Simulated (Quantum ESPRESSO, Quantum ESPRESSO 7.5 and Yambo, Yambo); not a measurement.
# How the form of the self-energy moves the gap of BN (Fmm2)

How much does the gap of BN (Fmm2) depend on the approximation to the self-energy?

Calculated with Quantum ESPRESSO 7.5 and Yambo 5.3.0; LDA and many-body steps on it, plane waves.

## Step 1: Starting point

Symmetry: Fmm2, No. 42, orthorhombic system. Conventional cell: a = 2.503 Å, b = 6.991 Å, c = 4.332 Å, α = 90.00°, β = 90.00°, γ = 90.00°. Nearest to B lie 3 N at 1.44 Å. Nearest to N lie 3 B at 1.44 Å. Farther neighbours and most contacts between anions are not listed.

The cell and positions are those that the Materials Project relaxed with its own functionals (PBE, PBE+U or r2SCAN), kept fixed. This is not the form that BN usually takes at ambient conditions.

## Step 2: Empty states on the mesh, 6×6×6 mesh, 227 bands

This step: Quantum ESPRESSO 7.5; DFT, LDA, plane waves, norm-conserving pseudopotentials.

The sums over transitions need many empty states on a uniform mesh; this step solves for them.

pw.in

```
&control
  calculation = 'nscf'
  prefix = 'x'
  outdir = 'o'
  pseudo_dir = 'pseudo'
/
&system
  ibrav = 0
  nat = 2
  ntyp = 2
  ecutwfc = 72.0
  nbnd = 227
  force_symmorphic = .true.
/
&electrons
  conv_thr = 1e-9
  electron_maxstep = 80
  diago_full_acc = .true.
  diago_thr_init = 5e-6
/
ATOMIC_SPECIES
  B 10.81 B.upf
  N 14.007 N.upf
CELL_PARAMETERS angstrom
  0.0000000000 3.4953158300 2.1660912400
  1.2516321000 -0.0000000000 2.1660912400
  1.2516321000 3.4953158300 0.0000000000
ATOMIC_POSITIONS crystal
  B 0.0000486500 0.0000486500 0.9999513500
  N 0.6666666667 0.6666666667 0.3333333333
K_POINTS automatic
  6 6 6 0 0 0
```

Command:

```console
$ OMP_NUM_THREADS=1 mpirun -n 4 pw.x -nk 4 -in pw.in > pw.out
```

The log of the run:

```text
Program PWSCF v.7.5 starts

     This program is part of the open-source Quantum ESPRESSO suite
     for quantum simulation of materials; please cite
         "P. Giannozzi et al., J. Phys.:Condens. Matter 21 395502 (2009);
         "P. Giannozzi et al., J. Phys.:Condens. Matter 29 465901 (2017);
         "P. Giannozzi et al., J. Chem. Phys. 152 154105 (2020);
     in publications or presentations arising from this work. More details at

     Atomic positions and unit cell read from directory:
     o/x.save/

     Message from routine setup:
[...]
k = 0.5476 0.1961-0.3164 (  1326 PWs)   bands (ev):

[...]
131.3657 132.3408 134.7508 135.1669 136.8007 138.2658 140.7829 141.3622
     [... 17 further rows ...]
   284.1679 285.0823 285.6713 286.2775 286.8013 287.4573 287.9617 289.4757
   290.9053 291.9826 292.2770

          k =-0.8213-0.2941 0.4746 (  1316 PWs)   bands (ev):

     [... further k-points ...]

     highest occupied, lowest unoccupied level (ev):     4.0346    7.7149

     XML data file, pseudopotentials, collected wavefunctions

=------------------------------------------------------------------------------=
   JOB DONE.
=------------------------------------------------------------------------------=
```

Wall time 46 s (4 MPI ranks of Arm Neoverse V1, shared host); peak memory 0.3 GiB; 3.1 min of CPU time.

Numbers from this step:

```
gap                                                           : 3.680 eV
k of the valence top                                          : -0.5, 0.3333, -0.1667
k of the conduction bottom                                    : 0, -0.5, -0.5
least direct gap                                              : 4.442 eV
k points computed                                             : 46
lowest point of the top converged band, above the valence top : 281.6864 eV
```

On this mesh the gap is 3.680 eV.

The density comes from a self-consistent run that is not shown.

## Step 3: Conversion and set-up

This step: Yambo 5.3.0; conversion and set-up on LDA, plane waves, norm-conserving pseudopotentials.

The states are converted to the many-body program's format and the q mesh is built.

Command:

```console
$ (cd o/x.save; p2y > p2y.log; mv SAVE ../..); yambo > setup.log
```

The log of the run:

```text
 Yambo, version 5.3.0

 [02] CORE Variables Setup
 =========================

  [02.01] Unit cells
  ==================

  Cell kind             :  Unknown
  Atoms in the cell     :  B  N
  number of B  atoms    :  1
  number of N  atoms    :  1

  List of atomic masses
  Mass of B     :  10.81000
  Mass of N     :  14.00700

  List of atomic coordinates    : [cc]
  B1       :   2.36524      6.60519     0.398280E-3  order 1
  N1       :  2.365242  6.605190  5.457759  order 2

  Alat factors          :  6.605190  4.093319  6.605190 [a.u.]
[...]
Q [ 1]         [rlu]:  0.000000  0.000000  0.000000
 Q [ 2]         [rlu]: -0.82778E-16 -0.27266E-16  0.16667
 Q [ 3]         [rlu]: -0.12939E-15 -0.46124E-16  0.33333
[...]
Q [ 8]         [rlu]:  0.11082E-15  0.16667     -0.33333
 Q [ 9]         [rlu]:  0.73880E-16  0.16667     -0.16667
 Q [10]         [rlu]: -0.11772E-15  0.33333      0.33333
     [... 34 further rows ...]
 Q [45]         [rlu]:  0.500000  0.333333 -0.166667
 Q [46]         [rlu]: -0.50000     -0.50000     -0.21554E-16

  [03.01] X indexes
  =================

   [03.01.01] Sigma indexes
   ========================

 [06] Game Over & Game summary
```

## Step 4: G0W0, Godby-Needs plasmon pole

Now the one-shot GW correction: screening in the RPA, then the self-energy of the levels asked for.

This step: G0W0 on LDA, plane waves, norm-conserving pseudopotentials.

gw2.in

```
HF_and_locXC
gw0
dyson
ppa
em1d
rim_cut
RandQpts= 1000000
RandGvec= 1 RL
EXXRLvcs= 72 Ry
VXCRLvcs= 288 Ry
Chimod= "HARTREE"
% BndsRnXp
 1 | 95 |
%
NGsBlkXp= 17 Ry
% LongDrXp
 1 | 1 | 1 |
%
% GbndRnge
 1 | 95 |
%
DysSolver= "n"
ExtendOut
PPAPntXp= 27.21138 eV
% QPkrange
 45 | 45 | 3 | 6 |
 13 | 13 | 3 | 6 |
 10 | 10 | 3 | 6 |
 1 | 1 | 3 | 6 |
%
```

Command:

```console
$ OMP_NUM_THREADS=1 mpirun -n 4 yambo -F gw2.in -J gw2 -C gw2 > gw2.log
```

The log of the run:

```text
 Yambo, version 5.3.0

 [02] CORE Variables Setup
 =========================

  [... cell, symmetries and grids as in the set-up ...]

  [02.05] Energies & Occupations
  ==============================

  [X] === General ===
  [X] Electronic Temperature                        :  0.000000  0.000000 [eV K]
  [X] Bosonic    Temperature                        :  0.000000  0.000000 [eV K]
  [X] Finite Temperature mode                       : no
  [X] El. density                                   :  0.42210E+24 [cm-3]
  [X] Fermi Level                                   :  4.034550 [eV]

  [X] === Gaps and Widths ===
  [X] Conduction Band Min                           :  3.680383 [eV]
  [X] Valence Band Max                              :  0.000000 [eV]
  [X] Filled Bands                                  :   4
  [X] Empty Bands                                   :    5  227
  [X] Direct Gap                                    :  4.442459 [eV]
  [X] Direct Gap localized at k                     :  10
  [X] Indirect Gap                                  :  3.680383 [eV]
  [X] Indirect Gap between kpts                     :   45   13
  [X] Last valence band width                       :  4.042802 [eV]
  [X] 1st conduction band width                     :  5.561481 [eV]

 [03] Transferred momenta grid and indexing
 ==========================================

 IBZ Q-points                                      :   46
 BZ  Q-points                                      :  216

 K/Q-points units:
 rlu = crystal or reduced units; cc = cartesian coordinates; iku = interal k-units

 Q [ 1]         [rlu]:  0.000000  0.000000  0.000000
 Q [ 2]         [rlu]: -0.82778E-16 -0.27266E-16  0.16667
 Q [ 3]         [rlu]: -0.12939E-15 -0.46124E-16  0.33333
 Q [ 4]         [rlu]:  0.66247E-16  0.10736E-16 -0.50000
 Q [ 5]         [rlu]: -0.51873E-16  0.16667      0.16667
 Q [ 6]         [rlu]: -0.11600E-15  0.16667      0.33333
 Q [ 7]         [rlu]:  0.75432E-16  0.16667     -0.50000
 Q [ 8]         [rlu]:  0.11082E-15  0.16667     -0.33333
 Q [ 9]         [rlu]:  0.73880E-16  0.16667     -0.16667
 Q [10]         [rlu]: -0.11772E-15  0.33333      0.33333
     [... 34 further rows ...]
 Q [45]         [rlu]:  0.500000  0.333333 -0.166667
 Q [46]         [rlu]: -0.50000     -0.50000     -0.21554E-16

 [04] Coloumb potential Random Integration (RIM)
 ===============================================

  [04.01] RIM initialization
  ==========================

  * Diagonal components only detected *

  8 x (sBL volume)        :  0.071831 [a.u.]
  sBZ random points       :  1000000
  Points outside the sBZ  :   7991667
  RL volume               :  1.939426 [a.u.]
  Integrated volume       :  1.941448 [a.u.]

  [04.02] RIM integrals
  =====================

  Gamma point sphere radius             :  0.075403 [a.u.]
  Points outside the sphere             :   799626
  [Int_sBZ(q=0) 1/q^2]*(Vol_sBZ)^(-1/3) =:  7.572149
                                 should be <:  7.795600

  Summary of Coulomb integrals for non-metallic bands |Q|[au] RIM/Bare

  Q [1] 0.100000E-4 0.971336 * Q [14] 0.158542 0.868248
  Q [19] 0.255831 1.116805 * Q [2] 0.267679 1.099636
  Q [9] 0.300973 1.053053 * Q [32] 0.317083 0.967442
  Q [15] 0.349174 1.022031 * Q [31] 0.407420 1.006907
  Q [5] 0.442744 1.040188 * Q [23] 0.450056 1.035930
  Q [20] 0.470274 1.029907 * Q [33] 0.471661 1.000445
[...]
Q [28] 0.830414 1.009136 * Q [10] 0.885489 1.010488
  Q [45] 0.886040 1.010185 * Q [24] 0.899570 1.009800
  Q [39] 0.900113 1.009487 * Q [13] 0.902920 1.006272

 [05] Dipoles
 ============

  [05.01] Setup: observables and procedures
  =========================================

 [06] Dynamic Dielectric Matrix (PPA)
 ====================================

 [WR./gw2//ndb.pp]---------------------------------------------------------------
  Brillouin Zone Q/K grids (IBZ/BZ)                :   46  216   46  216
  RL vectors                                       :  1979 [WF]
  Coulomb cutoff potential                         : none
  Electronic Temperature                           :  0.000000 [K]
  Bosonic    Temperature                           :  0.000000 [K]
  PPA    diel. fun.  energies                      : Slater exchange(X)+Perdew & Wang(C)
  wavefunctions                                    : Slater exchange(X)+Perdew & Wang(C)
  Global Gauge                                     : length
  X matrix size                                    :  155
  X band range                                     :    1   95
  X e/h energy range                               : -1.000000 -1.000000 [eV]
  X Time ordering                                  : R
  X Hxc Kernel                                     : HARTREE
  X Drude frequency                                :  0.000000  0.000000
  X poles                                          :  100.0000 [o/o]
  RL vectors in the sum                            :  1979
  [r,Vnl] included                                 : yes
  Field direction                                  :  0.577350E-5  0.577350E-5  0.577350E-5
  BZ energy Double Grid                            : no
  BZ energy DbGd points                            : 0
  BZ Q point size factor                           : -1.000000
  X Optical Averaged directions                    : none

 [07] Local Exchange-Correlation + Non-Local Fock
 ================================================

 [VXC] Plane waves :  10505
 [EXS] Plane waves :  1309

 QP @ state[ 1 ] K range:  1  1
 QP @ state[ 1 ] b range:   3   6
 QP @ state[ 2 ] K range:  10  10
 QP @ state[ 2 ] b range:   3   6
 QP @ state[ 3 ] K range:  13  13
 QP @ state[ 3 ] b range:   3   6
 QP @ state[ 4 ] K range:   45   45
 QP @ state[ 4 ] b range:   3   6

 [xc] Functional : Slater exchange(X)+Perdew & Wang(C)
 [xc] LIBXC used to calculate xc functional
  PP Number of Atomic Species                      :  2
  NLCC RL compoments                               :  10505
  PP Number of Atomic Species                      :  2
  NLCC RL compoments                               :  10505

 [xc] E_xc :  -3.636132 [Ha]
      E_xc :  -7.272263 [Ry]

  Local XC kind (lXC) : Slater exchange(X)+Perdew & Wang(C)
  Non-Local XC kind (nlXC) : Hartree-Fock

  Corrections @ K [1] :  [eV]
 <3|nlXC|3> = -22.62063  0.75123E-17 <3|lXC|3> = -18.18891  0.000000
 <4|nlXC|4> = -22.65896  0.22292E-16 <4|lXC|4> = -18.20675  0.18882E-15
 <5|nlXC|5> = -4.060882 -0.25491E-17 <5|lXC|5> = -8.586310  0.000000
 <6|nlXC|6> = -7.387177 -0.41905E-18 <6|lXC|6> = -14.33156 -0.18882E-15

  Corrections @ K [10] :  [eV]
 <3|nlXC|3> = -22.63124  0.68589E-17 <3|lXC|3> = -15.99922 -0.47204E-16
 <4|nlXC|4> = -19.47780 -0.15530E-16 <4|lXC|4> = -16.22678 -0.56645E-15
[...]
Corrections @ K [13] :  [eV]
[...]
Corrections @ K [45] :  [eV]
[...]
<4|nlXC|4> = -19.69606 -0.18576E-16 <4|lXC|4> = -16.53119 -0.18882E-15
 <5|nlXC|5> = -5.813975 -0.50474E-17 <5|lXC|5> = -11.38521  0.000000
 <6|nlXC|6> = -4.814170  0.11514E-18 <6|lXC|6> = -11.26791 -0.47204E-16

 [08] Dyson equation: Newton solver
 ==================================

  [08.01] G0W0 (W PPA)
  ====================

  [  GW  ] Bands range     :    1   95
  [GW/PPA] G damping       :  0.100000 [eV]

  QP @ state[ 1 ] K range:  1  1
  QP @ state[ 1 ] b range:   3   6
  QP @ state[ 2 ] K range:  10  10
  QP @ state[ 2 ] b range:   3   6
  QP @ state[ 3 ] K range:  13  13
  QP @ state[ 3 ] b range:   3   6
  QP @ state[ 4 ] K range:   45   45
  QP @ state[ 4 ] b range:   3   6

   Sc/G bands                                       :    1   95
   Sc/G damping                                     :  0.100000 ev
   Sc bands terminator                              : no
   Sx RL components                                 :  1309

   QP @ state[ 1 ] K range                          :  1  1
   QP @ state[ 1 ] b range                          :   3   6
   QP @ state[ 2 ] K range                          :  10  10
   QP @ state[ 2 ] b range                          :   3   6
   QP @ state[ 3 ] K range                          :  13  13
   QP @ state[ 3 ] b range                          :   3   6
   QP @ state[ 4 ] K range                          :   45   45
   QP @ state[ 4 ] b range                          :   3   6
   GF energies kind                                 : Slater exchange(X)+Perdew & Wang(C)
   GF WF`s kind                                     : Slater exchange(X)+Perdew & Wang(C)
   Xs energies kind                                 : Slater exchange(X)+Perdew & Wang(C)
   Xs WF`s kind                                     : Slater exchange(X)+Perdew & Wang(C)

 [11] Game Over & Game summary
```

This step gave:

```yaml
g0w0_gap_on_the_mesh: 5.412 eV
starting_gap_on_the_mesh: 3.680 eV
k_of_the_valence_top: -0.5, 0.3333, -0.1667
k_of_the_conduction_bottom: 0, -0.5, -0.5
least_direct_g0w0_gap_on_the_computed_points: 6.270 eV
z_at_the_valence_top: 0.8081
z_at_the_conduction_bottom: 0.8421
```

The gap on the mesh goes from 3.68 eV to 5.41 eV, a correction of +1.73 eV.

(Part 1 of 2 ends here.)

[Paths, hosts, dates, memory and timing lines, banners, echoed tables and standing remarks are left out of the program output.]

[Logs are printed without paths, hosts, clocks, repeated set-up lines and the standing remarks that a program may print on its own settings, such as how far it seeks lower states.]

[Runs of the session that timed out or met a known fault of the program may be left out.]

[Hosts, paths, dates, database ids (printed as entryN), source tags and the programs' standing remarks are cut or masked in the printed files.]
